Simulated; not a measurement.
# Electron–phonon scattering in SrAs2Ru2 (I4/mmm)

The plan: relax SrAs2Ru2 (I4/mmm), check its phonons, and, if the lattice is stable, compute its Eliashberg function and ρ(T).

Calculated with an electronic-structure code; DFT PBEsol, scalar-relativistic, plane waves, PAW.

Experimental background.

For SrRu2As2 (sintered polycrystalline pellet), “Magnetic, Thermal, and Transport Properties of Layered Arsenides BaRu2As2 and SrRu2As2” (2009, arxiv:0901.4582) gives, by low-temperature heat capacity, fit below 8 K: Sommerfeld coefficient γ (electronic heat capacity coefficient per mole formula unit) 4.1 ± 0.1 mJ/(mol K²).

Report form: the programs' logs are mostly left out.

## 1. The starting structure

It takes space group I4/mmm (No. 139, tetragonal). Conventional cell: a = 4.175 Å, b = 4.175 Å, c = 11.401 Å, α = 90.00°, β = 90.00°, γ = 90.00°. Nearest to Sr lie 10 As at 3.37 to 4.07 Å and 8 Ru at 3.53 Å. As has 4 Ru at 2.42 Å and 5 As at 3.27 to 3.83 Å and 5 Sr at 3.37 to 4.07 Å nearest. Nearest to Ru lie 4 As at 2.42 Å and 4 Ru at 2.95 Å and 4 Sr at 3.53 Å. Farther neighbours are not listed.

Structure file:

```cif
data_structure
_symmetry_space_group_name_H-M 'I4/mmm'
_symmetry_Int_Tables_number 139
_cell_length_a 4.1748
_cell_length_b 4.1748
_cell_length_c 11.4010
_cell_angle_alpha 90.000
_cell_angle_beta 90.000
_cell_angle_gamma 90.000
_cell_volume 198.71
loop_
_atom_site_label
_atom_site_type_symbol
_atom_site_symmetry_multiplicity
_atom_site_Wyckoff_symbol
_atom_site_fract_x
_atom_site_fract_y
_atom_site_fract_z
_atom_site_occupancy
Sr1 Sr 2 a 0.00000 0.00000 0.00000 1
As1 As 4 e 0.50000 0.50000 0.14322 1
Ru1 Ru 4 d 0.50000 0.00000 0.25000 1
```

## 2. Relaxation

The structure is brought to rest under this functional.

Contents of input.yaml:

```yaml
crystal:
  lattice:
    - [-2.0874049957, 2.0874049957, 5.7004824007]
    - [2.0874049957, -2.0874049957, 5.7004824007]
    - [2.0874049957, 2.0874049957, -5.7004824007]
  atoms:
    - { symbol: Sr, position: [0.0, 0.0, 0.0] }
    - { symbol: As, position: [0.64322202, 0.64322202, 0.0] }
    - { symbol: As, position: [0.35677798, 0.35677798, 0.0] }
    - { symbol: Ru, position: [0.25, 0.75, 0.5] }
    - { symbol: Ru, position: [0.75, 0.25, 0.5] }
kpoints:
  mp_grid: { grid: [8, 8, 8] }
hamiltonian:
  xc: pbesol
scf:
  occupations: { method: gaussian, width: 0.1 }
output:
  forces: true
  stress: true
  eigenvalues: true
relax:
  adjacent_minimum: "off"
  f_tol: 0.005
  max_steps: 80
  cell: { stress_tol: 0.05 }
```

Command:

```console
> dft run input.yaml --threads 16 --pin off --max-ram 61440MiB --backend cuda --events-out ev --progress --plain --runs-dir out --max-vram 78GiB
```

Wall time 5.3 s (1 × NVIDIA GB200 with 16 threads of Arm Neoverse V2, shared host); peak memory 1.1 GiB; 14 s of CPU time.

The steps of the relaxation:

| step | energy less that of the first step (eV) | largest force component (eV/Å) | pressure (GPa) | volume (Å³) |
| --- | --- | --- | --- | --- |
| 1 | 0.0000 | 0.0695 | -2.53 | 99.35 |
| 2 | -0.0257 | 0.1869 | 1.25 | 94.16 |
| 3 | -0.0387 | 0.0456 | -0.09 | 95.56 |
| 4 | -0.0406 | 0.0027 | -0.08 | 95.35 |
| 5 | -0.0409 | 0.0025 | 0.00 | 95.14 |
| 6* | -0.0402 | 0.0026 | 0.00 | 95.14 |

Relaxation steps marked * repeat the geometry before them on a plane-wave basis chosen anew for their cell, so energy and pressure can jump there.

Forces are held to the 16 operations that the run works with; a distortion that breaks them can't arise in this run.

| conventional cell, symmetrised | before | after | change |
| --- | --- | --- | --- |
| a (Å) | 4.175 | 4.167 | -0.2 % |
| b (Å) | 4.175 | 4.167 | -0.2 % |
| c (Å) | 11.401 | 10.961 | -3.9 % |
| volume (Å³/atom) | 19.87 | 19.03 | -4.2 % |

The atoms that moved most (Å, as changes of fractional coordinates times the final cell):

| atom | dx | dy | dz | length |
| --- | --- | --- | --- | --- |
| As2 | 0.000 | 0.000 | -0.042 | 0.042 |
| As3 | 0.000 | 0.000 | 0.042 | 0.042 |

Final coordinates:

```cif
data_structure
_symmetry_space_group_name_H-M 'P 1'
_symmetry_Int_Tables_number 1
_cell_length_a 6.2222
_cell_length_b 6.2222
_cell_length_c 6.2222
_cell_angle_alpha 140.877
_cell_angle_beta 140.877
_cell_angle_gamma 56.524
_cell_volume 95.14
loop_
_atom_site_label
_atom_site_type_symbol
_atom_site_fract_x
_atom_site_fract_y
_atom_site_fract_z
_atom_site_occupancy
Sr1 Sr 0.00000 0.00000 0.00000 1
As2 As 0.63937 0.63937 0.00000 1
As3 As 0.36063 0.36063 0.00000 1
Ru4 Ru 0.25000 0.75000 0.50000 1
Ru5 Ru 0.75000 0.25000 0.50000 1
```

This step gave:

- pressure: 6.32e-4 GPa
- volume per atom: 19.03 Å³/atom
- metallic on mesh: yes
- gap on the k-mesh: 0 eV

The largest force is now 0.0026 eV/Å and the largest stress component 0.0061 GPa.

## 3. Relaxing tightly for phonons

Phonons are second derivatives about the minimum, so the remaining forces must be small: the thresholds are tightened.

Contents of input.yaml:

```yaml
crystal:
  lattice:
    - [-2.0833018156, 2.0833018156, 5.4804085167]
    - [2.0833018156, -2.0833018156, 5.4804085167]
    - [2.0833018156, 2.0833018156, -5.4804085167]
  atoms:
    - { symbol: Sr, position: [0.0, 0.0, 0.0] }
    - { symbol: As, position: [0.6393653066, 0.6393653066, 0.0] }
    - { symbol: As, position: [0.3606346934, 0.3606346934, 0.0] }
    - { symbol: Ru, position: [0.25, 0.75, 0.5] }
    - { symbol: Ru, position: [0.75, 0.25, 0.5] }
kpoints:
  mp_grid: { grid: [10, 10, 10] }
hamiltonian:
  xc: pbesol
scf:
  occupations: { method: methfessel_paxton, width: 0.2 }
output:
  forces: true
  stress: true
  eigenvalues: true
relax:
  adjacent_minimum: "off"
  f_tol: 0.001
  max_steps: 60
  cell: { stress_tol: 0.01 }
```

Wall time 6.7 s (1 × NVIDIA GB200 with 16 threads); peak memory 1.2 GiB.

Little changed from the start: no atom moved by 0.005 Å and no cell edge by 0.1 %.

Numbers from this step:

| Quantity | Value |
| --- | --- |
| pressure | -1.21e-4 GPa |
| volume per atom | 19.01 Å³/atom |

The largest force is now 1.5e-5 eV/Å and the largest stress component 0.0028 GPa, small enough for phonons.

## 4. Electron–phonon run: q 3×3×3, k 9×9×9, scattering 16×16×16

Phonons, couplings and the Boltzmann equation in one run.

Contents of input.yaml:

```yaml
crystal:
  lattice:
    - [-2.0835016971, 2.0835016971, 5.4750385192]
    - [2.0835016971, -2.0835016971, 5.4750385192]
    - [2.0835016971, 2.0835016971, -5.4750385192]
  atoms:
    - { symbol: Sr, position: [0.0, 0.0, 0.0] }
    - { symbol: As, position: [0.639284924, 0.639284924, 0.0] }
    - { symbol: As, position: [0.360715076, 0.360715076, 0.0] }
    - { symbol: Ru, position: [0.25, 0.75, 0.5] }
    - { symbol: Ru, position: [0.75, 0.25, 0.5] }
kpoints:
  mp_grid: { grid: [9, 9, 9] }
hamiltonian:
  xc: pbesol
scf:
  occupations: { method: methfessel_paxton, width: 0.2 }
output:
  eigenvalues: true
phonons:
  method: dfpt
  qmesh: [3, 3, 3]
  temperatures: { t_max: 1000, t_step: 50 }
  qpath:
    path:
      - [0.0, 0.0, 0.0]
      - [0.0, 0.0, 0.5]
      - [0.25, 0.25, 0.25]
      - [0.0, 0.5, 0.0]
      - [0.0, 0.0, 0.0]
      - [0.5, 0.5, -0.5]
    npoints: 6
  electrical_resistivity:
    mesh: [16, 16, 16]
    temperatures: [20.0, 50.0, 80.0, 100.0, 150.0, 200.0, 273.0, 300.0, 400.0, 500.0, 600.0, 800.0]
  superconductivity: { mesh: [16, 16, 16] }
```

Run time: 1.7 min. Hardware: 1 × NVIDIA GB200 with 16 threads; peak memory 6.4 GiB.

Numbers from this step:

- zero-point energy: 0.1606 eV/cell
- share of imaginary modes in the plain interpolation between solved wavevectors: 0
- highest frequency, solved or plainly interpolated: 285.6 cm⁻¹
- Debye temperature (second moment): 350 K
- resistivity at 300 K: 41.99 μΩ cm, mean of the axes
- coupling constant λ: 0.4222
- density of states at the Fermi level: 0.8226 states/eV a spin and cell
- log mean phonon energy ħω_log: 11.5 meV
- transport coupling constant λ_tr: 0.4983, 0.4983, 0.3641 (xx, yy, zz)
- Drude plasma energy: 3.174, 3.174, 3.921 eV (xx, yy, zz)
- resistivity times mean free path: 24.99, 24.99, 17.93 × 10⁻¹⁶ Ω m² (xx, yy, zz)
- second-moment phonon energy ħω₂: 16.3 meV

The Eliashberg function α²F has structure finer than the step of the table below, so its rows give means over 1 meV, whole bins alone (the curve runs from 0.138 to 35.2 meV). Peaks (meV: height): α²F 5.7: 0.137, 10.4: 0.320, 13.1: 0.110, 18.9: 0.356, 22.5: 0.134, 31.6: 0.214, 33.3: 0.371; α²F tr 5.7: 0.185, 10.4: 0.340, 13.7: 0.134, 18.9: 0.288, 22.5: 0.147, 31.6: 0.191, 33.3: 0.395.

Table of Eliashberg function α²F by phonon energy; means over each step:

| phonon energy (meV) | α²F | α²F tr |
| --- | --- | --- |
| 1 | 9.1e-5 | 2.6e-5 |
| 2 | 0.00213 | 0.00128 |
| 3 | 0.00814 | 0.00765 |
| 4 | 0.0207 | 0.0230 |
| 5 | 0.0516 | 0.0634 |
| 6 | 0.109 | 0.140 |
| 7 | 0.0921 | 0.108 |
| 8 | 0.115 | 0.134 |
| 9 | 0.169 | 0.195 |
| 10 | 0.270 | 0.286 |
| 11 | 0.130 | 0.154 |
| 12 | 0.0628 | 0.0764 |
| 13 | 0.0916 | 0.0996 |
| 14 | 0.0608 | 0.0689 |
| 15 | 0.0572 | 0.0579 |
| 16 | 0.0431 | 0.0466 |
| 17 | 0.0649 | 0.0562 |
| 18 | 0.0960 | 0.0756 |
| 19 | 0.262 | 0.207 |
| 20 | 0.0893 | 0.0803 |
| 21 | 0.0703 | 0.0725 |
| 22 | 0.0945 | 0.0994 |
| 23 | 0.0466 | 0.0471 |
| 24 | 0 | 0 |
| 25 | 0 | 0 |
| 26 | 6.0e-4 | 7.2e-4 |
| 27 | 0.0103 | 0.0139 |
| 28 | 0.0148 | 0.0182 |
| 29 | 0.0322 | 0.0286 |
| 30 | 0.0890 | 0.0843 |
| 31 | 0.179 | 0.157 |
| 32 | 0.161 | 0.150 |
| 33 | 0.230 | 0.231 |
| 34 | 0.136 | 0.132 |

By its own test the run is not converged in the mesh. λ = 0.422 and 42.0 μΩ cm at 300 K. The run's own test puts 8 % between its two finest meshes on the component of the resistivity at 300 K that moves most, so it is not converged. By the run's own test λ moves by 14 % between its two finest scattering meshes.

[end of part 1 of 2]

[Logs are printed without paths, hosts, clocks, repeated set-up lines and the standing remarks that a program may print on its own settings, such as how far it seeks lower states.]

[Hosts, paths, dates, database ids (printed as entryN), source tags and the programs' standing remarks are cut or masked in the printed files.]
